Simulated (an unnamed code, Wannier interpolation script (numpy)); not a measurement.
# BiSb: Hall response under strain

Aim: follow the Hall conductivities of BiSb as the cell is strained.

Method: PBE, plane waves, spinors with spin–orbit coupling; Wannier interpolation on the unnamed code's states.

Report form: the programs' logs are mostly left out.

### 1. The structure

It takes space group R3m (No. 160, trigonal). The conventional cell has a = 4.453 Å, b = 4.453 Å, c = 11.925 Å, α = 90.00°, β = 90.00°, γ = 120.00°. Sb has 3 Bi at 3.01 Å nearest. Bi has 3 Sb at 3.01 Å nearest. Farther neighbours are not listed.

The cell is taken from the Materials Project. The cell comes from a database of computed structures and need not be a phase that has been made.

### 2. Self-consistent run, the unnamed code

A spin Hall current needs spin–orbit coupling here, so the states are spinors from the start. The run fixes the density and the energy scale for the windows of the Wannier step. A path through the zone is solved too, as a test for the model.

input.yaml

```yaml
crystal:
  lattice:
    - [2.226295638, 1.2853523859, 3.97514957]
    - [-2.226295638, 1.2853523859, 3.97514957]
    - [0.0, -2.5707047717, 3.97514957]
  atoms:
    - { symbol: Sb, position: [0.76803116, 0.76803116, 0.76803116] }
    - { symbol: Bi, position: [0.23196749, 0.23196749, 0.23196749] }
kpoints:
  mp_grid: { grid: [6, 6, 6] }
  band_path:
    path:
      - [0.0, 0.0, 0.0]
      - [0.5, 0.5, 0.5]
      - [0.7636311778, 0.2363688222, 0.5]
      - [0.5, -0.2363688222, 0.2363688222]
      - [0.5, 0.0, 0.0]
      - [0.0, 0.0, 0.0]
    npoints: 15
scf:
  occupations: { method: fermi_dirac, width: 0.05 }
  n_extra_bands: 8
  max_iter: 120
hamiltonian:
  xc: pbe
magnetization:
  noncollinear: true
  spin_orbit: true
output:
  write_bands: true
  eigenvalues: true
checkpoint:
  write: ck
```

Launch:

```bash
> dft run input.yaml --threads 4 --pin off --max-ram 9216MiB --backend cpu --events-out ev --progress --plain --runs-dir out
```

Elapsed: 14 s, on 4 threads of Intel Xeon Platinum 8488C (Sapphire Rapids), shared host; peak memory 0.79 GiB.

Numbers from this step:

* Fermi energy: 9.145 eV

The run, held to time reversal, converged; its Fermi energy lies at 9.15 eV on this program's zero.

### 3. The Wannier set

The dense sums are done on a tight-binding model made from this coarse mesh. The frozen window covers the Fermi energy, where the model has to be best; the outer window reaches high to give the trial orbitals states to project on.

Trial orbitals: Sb 5s, Sb 5p, Bi 6s and Bi 6p (16 spinor functions). The windows are counted from the Fermi energy of the run before: outer to 10.8 eV above it, frozen to 0.9 eV.

input.yaml, the sections that differ from step 2:

```yaml
kpoints:
  mp_grid: { grid: [6, 6, 6] }
checkpoint:
  read: ck
output:
  wannier:
    kmesh: [4, 4, 4]
    projections:
      - { species: Sb, l: s, shell: 5 }
      - { species: Sb, l: p, shell: 5 }
      - { species: Bi, l: s, shell: 6 }
      - { species: Bi, l: p, shell: 6 }
    seedname: w
    disentanglement: { window: [-3.53, 19.98], frozen_window: [-3.53, 10.03] }
# crystal, scf, hamiltonian, magnetization: as in step 2
```

The job ended after 11 s (4 threads; peak memory 0.77 GiB).

The run warns that some states missed the solver's threshold; the test on the path below shows whether that reached the model.

The run wrote the overlaps, projections and energies for the next step.

### 4. Berry-phase sums

The spin Berry curvature peaks sharply where spin–orbit coupling splits states near the Fermi energy, so the sum is repeated on finer meshes, and a temperature smooths the occupation step.

A script picks the subspace from the projections, lowers the spread by a short descent, and takes spin and orbital operators from the orthonormalised projections. Pairs of states closer than 0.02 eV are damped in the spin and orbital sums (the key broadening serves the optics alone). Meshes are rounded to multiples of the Wannier mesh, and the results are averaged over the point group, which imposes its zeros and equalities. The tops of the windows are set anew from the energies on the Wannier mesh. 

berry.in

```
seed = w
model = projections
fermi_energy = 9.14515
temperature = 300
threads = 4
electrons = 10
meshes = 28 28 28  56 56 56  84 84 84
reduce_mesh = true
outer_window = -3.53 16.77
frozen_window = -3.53 10.28
subspace_iterations = 15
spread_steps = 150
start = atomic
broadening = 0.1
plane = -0.5 -0.5 -0.0  1 0 0  0 1 0
plane_points = 61
node_window = 0.2
node_mesh = 14
bands_file = bands.tsv
path = 0 0 0  0.5 0.5 0.5  0.76363118 0.23636882 0.5  0.5 -0.23636882 0.23636882  0.5 -0 0  0 0 0
check_window = 1.14
```

Launch:

```bash
> python berry.py berry.in
```

It took 22 s on 4 threads; peak memory 0.15 GiB.

The model follows the run's bands within 1.14 eV of the Fermi energy to 21 meV r.m.s. and 103 meV at worst, inside the 50 and 400 meV that were set as limits.

On the meshes from coarse to fine the spin Hall component z:xy at 300 K reads 1102, 1106 and 1108 (hbar/e) S/cm. The last step changes it by under 1 %, so at the Fermi energy the sum has settled for this model.

T = 300 K, mesh [84, 84, 84]; the frozen window ends at +1.1 eV, and values beyond are untested. The spin Hall conductivity by shift of the Fermi energy, zero at the neutral filling; values in (hbar/e) S/cm:

| shift of the Fermi energy (eV) | z:xy | x:yz | y:zx |
| --- | --- | --- | --- |
| -1.50 | 408 | 333 | 81.3 |
| -1.40 | 410 | 300 | 88.5 |
| -1.30 | 481 | 281 | 123 |
| -1.20 | 616 | 239 | 99.5 |
| -1.10 | 808 | 130 | 64.3 |
| -1.00 | 966 | 67.8 | 65.8 |
| -0.90 | 1020 | 52.9 | 221 |
| -0.80 | 1015 | 30.4 | 346 |
| -0.65 | 869 | 132 | 400 |
| -0.55 | 788 | 173 | 435 |
| -0.45 | 764 | 238 | 468 |
| -0.35 | 732 | 302 | 466 |
| -0.25 | 707 | 336 | 463 |
| -0.15 | 992 | 460 | 407 |
| -0.05 | 1179 | 666 | 489 |
| 0.00 | 1108 | 688 | 559 |
| 0.05 | 1040 | 679 | 612 |
| 0.15 | 1013 | 640 | 636 |
| 0.25 | 966 | 588 | 570 |
| 0.35 | 809 | 516 | 469 |
| 0.45 | 672 | 445 | 351 |
| 0.55 | 568 | 381 | 209 |
| 0.65 | 543 | 304 | 29.2 |
| 0.80 | 379 | 282 | -14.4 |
| 0.90 | 252 | 283 | 68.7 |
| 1.00 | 169 | 288 | 219 |
| 1.10 | 213 | 309 | 314 |
| 1.20 | 245 | 322 | 370 |
| 1.30 | 189 | 307 | 423 |
| 1.40 | 162 | 276 | 421 |
| 1.50 | 107 | 238 | 379 |

### 5. Self-consistent run, the unnamed code

The cell is changed (volume strain +0.030, counted from the unstrained cell), and the chain is run anew.

The cell differs from the one that the last finished run ended in (a 4.734 → 4.781 Å, b 4.734 → 4.781 Å, c 4.734 → 4.781 Å).

input.yaml

```yaml
crystal:
  lattice:
    - [2.2483396, 1.29807947, 4.01451005]
    - [-2.2483396, 1.29807947, 4.01451005]
    - [0.0, -2.59615895, 4.01451005]
  atoms:
    - { symbol: Sb, position: [0.76803116, 0.76803116, 0.76803116] }
    - { symbol: Bi, position: [0.23196749, 0.23196749, 0.23196749] }
kpoints:
  mp_grid: { grid: [6, 6, 6] }
  band_path:
    path:
      - [0.0, 0.0, 0.0]
      - [-0.5, -0.5, -0.5]
      - [-0.5000000003, -0.2363688222, -0.7636311785]
      - [-0.2363688223, 0.2363688215, -0.5000000004]
      - [-4.0e-10, -4.0e-10, -0.5000000004]
      - [0.0, 0.0, 0.0]
    npoints: 15
scf:
  occupations: { method: fermi_dirac, width: 0.05 }
  n_extra_bands: 8
  max_iter: 120
hamiltonian:
  xc: pbe
magnetization:
  noncollinear: true
  spin_orbit: true
output:
  write_bands: true
  eigenvalues: true
checkpoint:
  write: ck
```

Launch:

```bash
> dft run input.yaml --threads 4 --pin off --max-ram 9216MiB --backend cpu --events-out ev --progress --plain --runs-dir out
```

Run time: 7.8 s. Hardware: 4 threads; peak memory 0.8 GiB; 29 s of CPU time.

Numbers from this step:

```
Fermi energy : 8.713 eV
```

The run, held to time reversal, converged; its Fermi energy lies at 8.71 eV on this program's zero.

### 6. Overlaps and projections

The Wannier step is made anew for this run.

Trial orbitals: Sb 5s, Sb 5p, Bi 6s and Bi 6p (16 spinor functions). The windows are counted from the Fermi energy of the run before: outer to 10.7 eV above it, frozen to 0.9 eV.

input.yaml, the sections that differ from step 5:

```yaml
kpoints:
  mp_grid: { grid: [6, 6, 6] }
checkpoint:
  read: ck
output:
  wannier:
    kmesh: [4, 4, 4]
    projections:
      - { species: Sb, l: s, shell: 5 }
      - { species: Sb, l: p, shell: 5 }
      - { species: Bi, l: s, shell: 6 }
      - { species: Bi, l: p, shell: 6 }
    seedname: w
    disentanglement: { window: [-3.75, 19.42], frozen_window: [-3.75, 9.62] }
# crystal, scf, hamiltonian, magnetization: as in step 5
```

It took 15 s on 4 threads; peak memory 0.77 GiB.

The run warns that some states missed the solver's threshold; the test on the path below shows whether that reached the model.

The run wrote the overlaps, projections and energies for the next step.

### 7. Berry-phase sums

The script again builds its own model from the overlaps and sums it.

berry.in

```
seed = w
model = projections
fermi_energy = 8.71296
temperature = 300
threads = 4
electrons = 10
meshes = 28 28 28  56 56 56  84 84 84
reduce_mesh = true
outer_window = -3.75 16.29
frozen_window = -3.75 9.87
subspace_iterations = 15
spread_steps = 150
start = atomic
broadening = 0.1
plane = -0.5 -0.5 -0.0  1 0 0  0 1 0
plane_points = 61
node_window = 0.2
node_mesh = 14
bands_file = bands.tsv
path = 0 0 0  -0.5 -0.5 -0.5  -0.5 -0.23636882 -0.76363118  -0.23636882 0.23636882 -0.5  -4e-10 -4e-10 -0.5  0 0 0
check_window = 1.16
```

Launch:

```bash
> python berry.py berry.in
```

The job ended after 21 s (4 threads; peak memory 0.16 GiB; 69 s of CPU time).

The model follows the run's bands within 1.16 eV of the Fermi energy to 17 meV r.m.s. and 104 meV at worst, inside the 50 and 400 meV that were set as limits.

On the meshes from coarse to fine the spin Hall component z:xy at 300 K reads 1092, 1094 and 1096 (hbar/e) S/cm. The last step changes it by under 1 %, so at the Fermi energy the sum has settled for this model.

### 8. SCF on spinors, the unnamed code

The cell is changed (axial strain -0.040, counted from the unstrained cell), and the chain is run anew.

The cell differs from the one that the last finished run ended in (a 4.781 → 4.631 Å, b 4.781 → 4.631 Å, c 4.781 → 4.631 Å, α 56.1 → 58.8°, β 56.1 → 58.8°, γ 56.1 → 58.8°).

input.yaml, the sections that differ from step 6:

```yaml
crystal:
  lattice:
    - [2.27220347, 1.31185729, 3.81614359]
    - [-2.27220347, 1.31185729, 3.81614359]
    - [0.0, -2.62371457, 3.81614359]
  atoms:
    - { symbol: Sb, position: [0.76803116, 0.76803116, 0.76803116] }
    - { symbol: Bi, position: [0.23196749, 0.23196749, 0.23196749] }
kpoints:
  mp_grid: { grid: [6, 6, 6] }
  band_path:
    path:
      - [0.0, 0.0, 0.0]
      - [-0.5, -0.5, -0.5]
      - [-0.2454496658, -0.7545503342, -0.5]
      - [0.2454496657, -0.4999999997, -0.2454496657]
      - [-4.0e-10, -0.5000000002, -1.0e-10]
      - [0.0, 0.0, 0.0]
    npoints: 15
output:
  write_bands: true
  eigenvalues: true
checkpoint:
  write: ck
# scf, hamiltonian, magnetization: as in step 6
```

Launch:

```bash
> dft run input.yaml --threads 4 --pin off --max-ram 9216MiB --backend cpu --events-out ev --progress --plain --runs-dir out
```

The job ended after 7.8 s (4 threads; peak memory 0.78 GiB; 29 s of CPU time).

Read from the output:

```
Fermi energy                      : 9.064 eV
gap, the smaller of mesh and path : 0.101 eV
```

The run, held to time reversal, converged; its Fermi energy lies at 9.06 eV on this program's zero.

### 9. Overlaps and projections

Trial orbitals: Sb 5s, Sb 5p, Bi 6s and Bi 6p (16 spinor functions). The windows are counted from the Fermi energy of the run before: outer to 10.9 eV above it, frozen to 0.8 eV.

input.yaml, the sections that differ from step 8:

```yaml
kpoints:
  mp_grid: { grid: [6, 6, 6] }
checkpoint:
  read: ck
output:
  wannier:
    kmesh: [4, 4, 4]
    projections:
      - { species: Sb, l: s, shell: 5 }
      - { species: Sb, l: p, shell: 5 }
      - { species: Bi, l: s, shell: 6 }
      - { species: Bi, l: p, shell: 6 }
    seedname: w
    disentanglement: { window: [-3.51, 19.99], frozen_window: [-3.51, 9.89] }
# crystal, scf, hamiltonian, magnetization: as in step 8
```

Wall time 18 s (4 threads); peak memory 0.82 GiB.

The run warns that some states missed the solver's threshold; the test on the path below shows whether that reached the model.

The run wrote the overlaps, projections and energies for the next step.

### 10. Interpolation on dense meshes

berry.in

```
seed = w
model = projections
fermi_energy = 9.06430
temperature = 300
threads = 4
electrons = 10
meshes = 28 28 28  56 56 56  84 84 84
reduce_mesh = true
outer_window = -3.51 16.69
frozen_window = -3.51 10.14
subspace_iterations = 15
spread_steps = 150
start = atomic
broadening = 0.1
plane = -0.0 -0.5 -0.5  0 1 0  0 0 1
plane_points = 61
node_window = 0.2
node_mesh = 14
bands_file = bands.tsv
path = 0 0 0  -0.5 -0.5 -0.5  -0.24544967 -0.75455033 -0.5  0.24544967 -0.5 -0.24544967  -4e-10 -0.5 -1e-10  0 0 0
check_window = 1.08
```

Launch:

```bash
> python berry.py berry.in
```

Run time: 19 s. Hardware: 4 threads; peak memory 0.16 GiB; 63 s of CPU time.

Counting electrons on the dense mesh moves the Fermi energy by -22 meV from the typed one; the mesh and smearing of the self-consistent run and the miss of the model all enter. All sums of the script use the moved value.

The model follows the run's bands within 1.08 eV of the Fermi energy to 17 meV r.m.s. and 85 meV at worst, inside the 50 and 400 meV that were set as limits.

On the meshes from coarse to fine the spin Hall component z:xy at 300 K reads 1096, 1096 and 1099 (hbar/e) S/cm. The last step changes it by under 1 %, so at the Fermi energy the sum has settled for this model.

### 11. The runs together

| run | spin Hall conductivity ((hbar/e) S/cm) | miss along the path near the Fermi energy, r.m.s. (eV) | core-minutes |
| --- | --- | --- | --- |
| unstrained | 1108 | 0.0206 | 3.1 |
| volume strain +0.030 | 1096 | 0.0172 | 2.9 |
| axial strain -0.040 | 1099 | 0.0172 | 3.0 |

The runs together, line z:xy. Table of spin Hall conductivity, z:xy by shift of the Fermi energy, zero at the neutral filling; values in (hbar/e) S/cm:

| shift of the Fermi energy (eV) | unstrained | volume strain +0.030 | axial strain -0.040 |
| --- | --- | --- | --- |
| -1.50 | 408 | 398 | 619 |
| -1.35 | 435 | 418 | 663 |
| -1.20 | 616 | 551 | 708 |
| -1.05 | 906 | 827 | 790 |
| -0.95 | 999 | 1000 | 832 |
| -0.80 | 1015 | 1057 | 840 |
| -0.65 | 869 | 930 | 921 |
| -0.50 | 772 | 818 | 764 |
| -0.35 | 732 | 804 | 688 |
| -0.20 | 796 | 842 | 1136 |
| -0.05 | 1179 | 1180 | 1172 |
| 0.00 | 1108 | 1096 | 1099 |
| 0.05 | 1040 | 1031 | 1049 |
| 0.20 | 1001 | 991 | 871 |
| 0.35 | 809 | 789 | 665 |
| 0.50 | 618 | 607 | 509 |
| 0.65 | 543 | 519 | 299 |
| 0.80 | 379 | 336 | 192 |
| 0.95 | 193 | 160 | 356 |
| 1.05 | 184 | 175 | 290 |
| 1.20 | 245 | 243 | 150 |
| 1.35 | 165 | 170 | 55.2 |
| 1.50 | 107 | 120 | -83.3 |

The three components z:xy, x:yz and y:zx, in (ħ/e) S/cm:

| run | z:xy | x:yz | y:zx |
| --- | --- | --- | --- |
| unstrained | 1108 | 688 | 559 |
| volume strain +0.030 | 1096 | 680 | 568 |
| axial strain -0.040 | 1099 | 764 | 761 |

### 12. Results

| Property | Result |
| --- | --- |
| spin Hall conductivity z:xy, unstrained | 1108 (hbar/e) S/cm |
| spin Hall conductivity z:xy, volume strain +0.030 | 1096 (hbar/e) S/cm |
| spin Hall conductivity z:xy, axial strain -0.040 | 1099 (hbar/e) S/cm |

In words: The component that moves most, y:zx, spans 559 to 761 (ħ/e) S/cm over the 3 runs whose values stand, and z:xy spans 1096 to 1108. Atoms moved with the cell and were not relaxed. Axial strain changes the main axis by the stated share at fixed volume. Only the intrinsic part is computed; wherever there are carriers, scattering adds side-jump and skew parts of either sign. The cell comes from a database of computed structures and need not be a phase that has been made.

[Logs and program files are shortened in this print: banners, set-up blocks, solver, clock and traceback lines can be left out without a mark of their own.]

[Logs are printed without paths, hosts, clocks, repeated set-up lines and the standing remarks that a program may print on its own settings, such as how far it seeks lower states.]

[Hosts, paths, dates, database ids (printed as entryN), source tags and the programs' standing remarks are cut or masked in the printed files.]

[Where a cell is said to come from a database of computed structures, the database is the Materials Project.]

[Lattice constants of own cells that a recipe calls measured were typed without a cited source.]
